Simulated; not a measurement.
# Ta_i (4-fold void) (0) in a 80-atom cell of LiTaO3 (R3c), part 2 of 2

One charge state (0) of a self-interstitial in LiTaO3 (R3c), run in a cell of 80 host atoms with 1 Ta put in.

Plane-wave PAW DFT, PBEsol; relaxation and single points of a defect supercell.

So far: Starting point; Relaxation, PBEsol.

### Step 3. Levels and charges at this geometry

Level of this step: plane-wave PAW DFT, PBEsol; single point of a neutral defect supercell on the structure relaxed with PBEsol.

Defect states can disperse in a cell of this size, so the energy is taken again at a 2×2×2 shifted mesh, on the relaxed structure. This run also reports how far each state near the gap is spread, and the spin density at the nuclei.

The sampling is now a 2×2×2 shifted mesh.

The input, q0_M1.point/input.yaml:

```yaml
crystal:
  checkpoint: "../q0_M1.relax.run"
  host: checkpoint
basis:
  ecutwfc: 420
  xc_grid: 2
hamiltonian:
  xc: pbesol
kpoints:
  mp_grid: { grid: [2, 2, 2], shift: [0.5, 0.5, 0.5] }
magnetization:
  spin_polarized: true
  initial_magnetization: 1
  spin_locking: { lock_magnetization: hard }
scf:
  occupations: { method: fermi_dirac, width: 0.01 }
  max_iter: 100
output:
  forces: true
  eigenvalues: true
  charged_corrections:
    epsilon: [5.06, 5.06, 5.17]
    static_epsilon: [42.66, 42.66, 37.55]
    defect_position: [0.37181, 0.285581, 0.319469]
  eigenstates: { localisation: true }
  populations: true
  efg: {}
  band_densities: [{ bands: [v1, v1] }, { bands: [c1, c1] }]
  write_density: true
  write_potential: true
  volumetric_format: npy
  elf: true
checkpoint:
  read: "../q0_M1.relax.run"
  write: "../q0_M1.point.run"
  compress: false
  write_wavefunctions: false
  write_every: 100000
```

The run is started by

```
$ dft run input.yaml --threads 4 --pin off --max-ram 14131MiB --backend cpu --events-out ev --progress --plain --runs-dir out
```

Numbers of over 12 decimals in the logs are rounded to 6 here.

What it wrote:

```text
[...]
crystal.checkpoint: the structure is that of <dir>, a `relax` run, at its step 16: its result, under pbesol at a charge of 0 e; 81 atoms read, 0 with a starting moment; crystal.structure_sha256 for this input is
Ta: output.efg is read without spin–orbit coupling, which moves field gradients at and beside such atoms by some per cent and up to a factor of two; PAW files take it under magnetization.noncollinear and magnetization.spin_orbit
[...]
Crystal: 81 atoms, lattice volume = 840.170 Å³
Basis set: ecut = 420 eV, 16399 PW (Γ), exchange–correlation on 150×150×150 points (8 copies of the dense FFT grid, shifted against one another)
Bands: 360, of which v1, the nominal top of the filled ones, is band 279 counted from 1 (278 counted from 0)
Symmetry: 1 space group operations
[...]
k-points: 4 of 8 (time reversal used)
[...]
Stability of the state it starts from, as read at its close in the collinear treatment: not read negative (Ritz values of 1 − χ₀K, real part plus size of imaginary part, from 1.0 to 1.4, by its mixing steps under no symmetry); [...]
Starting moments: Σ|m| = 1 μB on 81 of 81 sites; this step starts from the density that it was given
[...]
iter 1 solved again at ethr=2.81e-6 eV; its pass at ethr=3.10e-3 eV (dr2=1.56e-2 eV) is discarded
[...]
SCF iter   9: F=-196973.332550 eV  HF=-196973.332550 eV  |F-HF|=3.52e-9  |Δ(HF+E_count)|=   9.14e-9  Δρ=4.87e-7 (↑4.87e-7 ↓4.50e-7)  dr2=7.53e-9  dr2_m=2.70e-10  M=1.000 μB ∫|m|=1.075 μB  ethr=7.16e-12  ⟨swp⟩=7.0  Hψ=14309  notcnv=0
SCF 1 converged in 9 iterations: F = -196973.332550 eV  dr2 = 7.53e-9
[...]
SCF converged after 9 iterations
[...]
Magnetization: 1.0000 μB (279.0000 up, 278.0000 down)
Absolute magnetization: 1.0816 μB (∫|ρ↑−ρ↓|, with the PAW one-centre terms)
[...]
Per-site moments (μB) at R_I (Å): [(-9.206773954641255e-6, 0.811059), (0.000131403, 0.793232), (0.00116615, 0.779092), [... 78 left out ...]
Free energy (F): -196973.332550 eV
[...]
Internal energy: -196973.332544 eV  (E = F + TS)
E sigma→0 (E₀):  -196973.332547 eV
Entropy (-TS):   -0.000006 eV (-0.000 meV/atom)
Fermi energy:    11.720204 (↑ 11.852664, ↓ 11.711517) eV
[...]
--- Forces (eV/Å), atoms counted from 1 ---
  atom   1  Li    -0.00153740    -0.00166286     0.00549310
  atom   2  Li    -0.01068026    -0.00468359     0.00041376
  [... 1 atom left out ...]
  atom   4  Ta    -0.00609847     0.01842448    -0.01259937
  atom   5  O      0.00927429    -0.05457582    -0.00788332
  [... 3 atoms left out ...]
  atom   9  O      0.05010811     0.02666944    -0.03476025
  atom  10  O     -0.03633765    -0.00943148    -0.02116305
  [... 5 atoms left out ...]
  atom  16  O      0.00458886     0.00699841     0.00926000
  [... 6 atoms left out ...]
  atom  23  Ta     0.12817717     0.15137957     0.03852444
  [... 3 atoms left out ...]
  atom  27  O      0.01265763    -0.02462306     0.00364129
  [... 20 atoms left out ...]
  atom  48  O     -0.04134227    -0.03106452    -0.04690075
  [... 32 atoms left out ...]
  atom  81  Ta    -0.00223228     0.03517953     0.01741307
  max |Σ_I F_I| component: 3.43e-5 eV/Å
--- PAW observables at the nuclei: V_zz in 10²¹ V/m², potentials from the cell's mean, atoms counted from 1 ---
  [... 2 lines on atoms farther from the defect left out ...]
  atom   2  Li V_zz =    +0.239886   η = 0.0404   by run symmetry: allowed
            electrostatic potential = -174.278383 V   contact ρ = 93.142221 e/Å³   contact ρ_s (e/Å³): all electrons +0.000449, valence +0.000469
  [... 2 lines on atoms farther from the defect left out ...]
  atom   4  Ta V_zz =   -19.223812   η = 0.2552   by run symmetry: allowed
[...]
atom   5  O  V_zz =    +1.943782   η = 0.9958   by run symmetry: allowed
[...]
atom   9  O  V_zz =    -3.216002   η = 0.5351   by run symmetry: allowed
[...]
atom  10  O  V_zz =    -3.195893   η = 0.5813   by run symmetry: allowed
[...]
atom  16  O  V_zz =    -3.045884   η = 0.6928   by run symmetry: allowed
[...]
atom  23  Ta V_zz =    +8.368837   η = 0.5352   by run symmetry: allowed
[...]
atom  27  O  V_zz =    -2.685943   η = 0.5901   by run symmetry: allowed
[...]
atom  48  O  V_zz =    -2.182412   η = 0.6499   by run symmetry: allowed
[...]
atom  81  Ta V_zz =   -10.539570   η = 0.0925   by run symmetry: allowed
[...]
--- Band table (eV; the first three rows and the last of 8) ---
[...]
[... further k-points left out ...]
--- Löwdin populations: 81 sites ---
  site symbol       q [e]    m [muB]
     0     Li      2.2797     0.0001
     1     Li      2.2893     0.0002
  [... 1 atom left out ...]
     3     Ta     11.5840     0.0161
     4      O      6.7138     0.0446
  [... 3 atoms left out ...]
     8      O      6.7427     0.0145
     9      O      6.7253     0.0130
  [... 5 atoms left out ...]
    15      O      6.7182     0.0108
  [... 6 atoms left out ...]
    22     Ta     11.5559     0.1011
  [... 3 atoms left out ...]
    26      O      6.7099     0.0055
  [... 20 atoms left out ...]
    47      O      6.6954     0.0113
  [... 32 atoms left out ...]
    80     Ta     12.1649     0.3627
  spilling = 0.005294 (of n_electrons = 557.000000)
--- Band densities, each state counted as filled ---
  window                                       electrons  max residual (eV)  cut levels
  bands: [v1, v1]                    1.000000 + 1.000000             1.6e-4           0
  bands: [c1, c1]                    1.000000 + 1.000000             9.4e-5           0
```

Run time: 3.8 min. Hardware: 4 threads of Arm Neoverse V2, shared host; peak memory 5.9 GiB; 14 min of CPU time.

Under PBEsol at a 2×2×2 shifted mesh the largest force component on this structure is 0.18 eV/Å, so it isn't at rest in these settings.

States next to the filling edge at the first k-point, on the run's own zero (eigenstates.tsv). The participation number counts the atoms that a state is spread over, of 81; bands count from 0.

```
spin  band  energy (eV)  occupation  participation  largest share on  share
down   272        7.983        1.00           26.9               O19   0.10
down   273        8.026        1.00           18.5               O76   0.16
down   274        8.063        1.00           29.5               O76   0.09
down   275        8.101        1.00           19.7               O80   0.12
down   276       10.727        1.00            8.3              Ta81   0.26
down   277       11.618        1.00            9.8              Ta81   0.24
down   278       11.914        0.00           15.8              Ta81   0.18
down   279       12.105        0.00           28.9              Ta64   0.08
down   280       12.150        0.00           29.2              Ta33   0.07
down   281       12.190        0.00           24.6              Ta73   0.09
down   282       12.235        0.00           31.3              Ta33   0.06
  up   273        8.020        1.00           18.9               O76   0.16
  up   274        8.058        1.00           29.4               O78   0.09
  up   275        8.097        1.00           19.6               O80   0.13
  up   276       10.640        1.00            8.4              Ta81   0.27
  up   277       11.522        1.00            9.2              Ta81   0.25
  up   278       11.636        1.00           10.8              Ta81   0.25
  up   279       12.070        0.00           25.9              Ta64   0.08
  up   280       12.119        0.00           24.8              Ta64   0.08
  up   281       12.173        0.00           25.4              Ta64   0.08
  up   282       12.202        0.00           27.6              Ta74   0.07
  up   283       12.235        0.00           23.8               Ta3   0.09
```

Under PBEsol at the first k-point of a 2×2×2 shifted mesh, the highest filled state is spin up, spread over 11 of 81 atoms, and the lowest empty one, 0.28 eV above it, is spin down, spread over 16 of 81 atoms.

Valence electrons by atom (Löwdin), nearest atoms first, with the excess over far atoms of the same element, which can also hold differences between inequivalent host sites (the log counts sites from 0):

```
atom  distance from the centre (Å)  electrons  excess
Ta81                          0.38     12.165   0.817
 O48                          1.83      6.695  -0.037
  O5                          1.97      6.714  -0.018
 O10                          2.04      6.725  -0.007
 O27                          2.34      6.710  -0.022
 O16                          2.36      6.718  -0.014
  O9                          2.44      6.743   0.011
 Li2                          2.47      2.289   0.010
```

The largest moments in the atoms' spheres: Ta81 0.16, Ta43 0.07, O5 0.04, Ta23 0.04, O9 0.01, O16 0.01 μB.

Contact couplings A = (2/3) μ0 ge μB gN μN ρs / (2S h), for each element's most abundant magnetic isotope:

```
atom  isotope  distance from the centre (Å)  contact spin density (e/Å³)  A (MHz)
Ta81    181Ta                          0.38                        -1.13    -90.7
Ta14    181Ta                          3.94                        0.672     54.0
Ta43    181Ta                          3.38                       -0.608    -48.8
Ta23    181Ta                          2.55                       -0.291    -23.4
Ta44    181Ta                          3.63                        0.217     17.4
 Ta4    181Ta                          2.53                       -0.184    -14.8
Ta74    181Ta                          6.02                      -0.0981     -7.9
Ta13    181Ta                          2.86                      -0.0962     -7.7
Ta64    181Ta                          5.11                      -0.0698     -5.6
Ta34    181Ta                          5.43                       0.0636      5.1
```

Spin density in the bc plane at fractional x = 0.372, through the centre, with atoms of Li and O and Ta within 0.45 Å of it.

Ten even steps from '_' (0.00 e/Å³) to '@' (0.12 e/Å³), each cell a mean:
```
______________________________________________________________
______________________________________________________________
______________________________________________________________
______________________________________________________________
______________________________________________________________
______________________________________________________________
______________________________________________________________
______________________________________________________________
______________________________________________________________
______________________________________________________________
______....____________________________________________________
______::::::....______________________________________________
______..::====--::____________________________________________
__________::++##**::__________________________________________
____________..++@@**..________________________________________
____________..::----..________________________________________
____________..==**==..________________________________________
______________..::..::::______________________________________
____________________..----..______..__________________________
______________________..::..__________________________________
__________________....____....________________________________
____________________....______________________________________
______________________________________________________________
______________________________________________________________
```
Columns run along b (10.9 Å), rows up along c (10.9 Å). Atoms in or near the plane, at fractional coordinates: Li at (0.42, 0.41), O at (0.04, 0.18), Li at (0.39, 0.89), O at (0.06, 0.68), Li at (0.89, 0.40), O at (0.55, 0.20), Li at (0.89, 0.89), O at (0.56, 0.69), Ta at (0.32, 0.33).

Electrostatic potential energy in the bc plane at fractional x = 0.372, through the centre, with atoms of Li and O and Ta within 0.45 Å of it. With pseudopotentials it is smooth inside the atoms' cores, unlike the true potential.

Ten even steps from '_' (-30 eV) to '@' (14 eV), each cell a mean:
```
@@##**##%%@@@@@@@@%%##**##@@@@@@%%**##%%@@@@@@@@@@%%####%%@@@@
@@**--==##@@@@@@@@@@**----**%%@@%%++--**@@@@@@@@@@%%==--==##@@
@@@@++--++@@@@@@@@@@%%==::--##@@@@%%++**%%@@@@@@@@@@**::::++%%
@@@@@@%%%%@@@@@@@@@@@@%%**++##%%@@@@@@%%@@@@@@@@@@@@@@##++++%%
@@@@@@@@%%%%%%@@@@@@@@@@@@@@@@@@@@@@@@%%%%%%@@@@@@@@@@@@@@%%@@
##%%@@%%##**##%%@@@@@@@@@@@@@@##**##%%%%##**##%%@@@@@@@@@@@@@@
::..--####**++**##%%@@@@@@@@@@==____++%%##****##%%@@@@@@@@@@%%
--____::%%##******++**%%@@@@@@**..____++%%##****++++%%@@@@@@@@
##--....##%%%%####++--++%%@@@@%%**--..++%%%%%%##++::--##@@@@%%
####**##%%@@@@@@%%%%****%%@@%%%%######%%@@@@@@@@%%##++##@@%%##
**++**##@@@@@@@@@@@@@@@@@@@@@@%%######%%@@@@@@@@@@@@@@@@@@@@##
##**++**%%@@@@@@@@@@@@%%%%@@@@%%%%####%%@@@@@@@@@@@@@@@@@@@@%%
%%######%%%%%%@@@@@@@@##****%%@@%%****%%@@@@@@@@@@%%**##%%@@@@
@@%%**##%%%%##**####%%##++--++##%%==::==%%@@@@@@@@##==::==##@@
@@@@%%%%%%%%**--..--++####++++##%%%%==--**@@@@@@@@@@**::::==%%
@@@@@@@@@@%%**::____..==##%%%%%%@@@@%%%%%%@@@@@@@@@@@@##++**%%
@@@@@@@@@@@@##==________++%%@@@@@@@@@@%%%%%%@@@@@@@@@@@@@@%%@@
##%%@@%%%%%%%%##++..____--####====##%%%%##**##%%@@@@@@@@@@@@%%
__..++%%######%%%%**====++####::____++%%##++++##%%@@@@@@@@@@==
______++%%########**##%%%%%%%%++..__..##%%##********%%@@@@@@##
**::..==%%%%%%%%##====##%%%%%%%%##====##@@%%%%##++--==%%@@@@@@
%%####%%@@@@@@%%%%##**##@@%%%%####%%%%@@@@@@@@@@%%**++##@@@@%%
######%%@@@@@@@@@@@@@@@@@@@@%%##**##%%@@@@@@@@@@@@@@@@@@@@@@%%
%%####%%%%@@@@@@@@@@@@@@@@@@@@%%######%%@@@@@@@@@@@@@@@@@@@@@@
```
Columns run along b (10.9 Å; values clipped at the 3rd and 97th percentile), rows up along c (10.9 Å). Atoms in or near the plane, at fractional coordinates: Li at (0.42, 0.41), O at (0.04, 0.18), Li at (0.39, 0.89), O at (0.06, 0.68), Li at (0.89, 0.40), O at (0.55, 0.20), Li at (0.89, 0.89), O at (0.56, 0.69), Ta at (0.32, 0.33).

Valence density in the bc plane at fractional x = 0.372, through the centre, with atoms of Li and O and Ta within 0.45 Å of it. It is the smooth field of the valence electrons, not physical close to the nuclei.

Ten steps, logarithmic in the rise over the least value, from '0' (0.0 e/Å³) to '9' (6.7 e/Å³), each cell a mean:
```
4565310001232123565421000123112
4677531000478512567642000168621
2467642000269731356653100048961
1245542100014531124443100004651
2223332110000233322333210000122
5543233321100246653333322100134
8875334444321247997434444421135
7998534556653236899643456753224
5788632356775323688743346775323
4556532234665322345532124676433
4443321112344322333321112344333
4543321111122223444211000112223
4554332221124423566531000133112
3565434443225753478752100269732
2455445677532553357764100048961
1234434788863222234554200003541
2222223689985344322333210000123
6532223457886457763233322100245
9874333445565458997434444321247
9997433456543346898633456653236
6887433457754334677532346775323
3455422245664323344421124665422
3333211123443223332211012344322
3433110001122223443210000112222
```
Columns run along b (10.9 Å), rows up along c (10.9 Å). Atoms in or near the plane, at fractional coordinates: Li at (0.42, 0.41), O at (0.04, 0.18), Li at (0.39, 0.89), O at (0.06, 0.68), Li at (0.89, 0.40), O at (0.55, 0.20), Li at (0.89, 0.89), O at (0.56, 0.69), Ta at (0.32, 0.33).

### Step 4. Summary of results

```yaml
charge: 0
total_moment: 1.00 μB, locked in the input
energy_gained_in_the_first_finished_relaxation_of_this_state_as_set_up: 10.34 eV, from the start as set up
largest_displacement_from_the_places_given_at_the_start: 0.63 Å
neighbours_of_ta81: O 2.11, O 2.12, O 2.13, O 2.13, O 2.14, O 2.15 Å
highest_filled_state_at_the_first_k_point: spin up, spread over 11 of 81 atoms
lowest_empty_state_at_the_first_k_point: 0.28 eV above it, spin down, spread over 16 of 81 atoms
```

At charge 0 the cell relaxes by 10.34 eV from its start (a figure that depends in part on that start) in its first finished relaxation; after the last one (PBEsol) atoms stand up to 0.63 Å from the places given at the start; at the first k-point the highest filled state is spread over 11 of 81 atoms and the lowest empty one lies 0.28 eV above it. The energy fell by 10.337 eV from the randomly displaced start; against the sites as typed, Li2 ends farthest off, by 0.63 Å, once the mean shift is taken out. Limits: PBEsol makes the gap too small and tends to spread out bound carriers; spin–orbit coupling, which can matter with heavy atoms, is left out; force components of up to 0.18 eV/Å remain in a run at the final settings.

[Logs are printed without paths, hosts, clocks, repeated set-up lines and the standing remarks that a program may print on its own settings, such as how far it seeks lower states.]

[Hosts, paths, dates, database ids (printed as entryN), source tags and the programs' standing remarks are cut or masked in the printed files.]

[A defect's name tells the site on which it was built; relaxed atoms can leave that site.]

[For some hosts the program warned that the k-mesh of the response run may be too coarse for force constants and the static dielectric constant; such warnings are not shown here.]
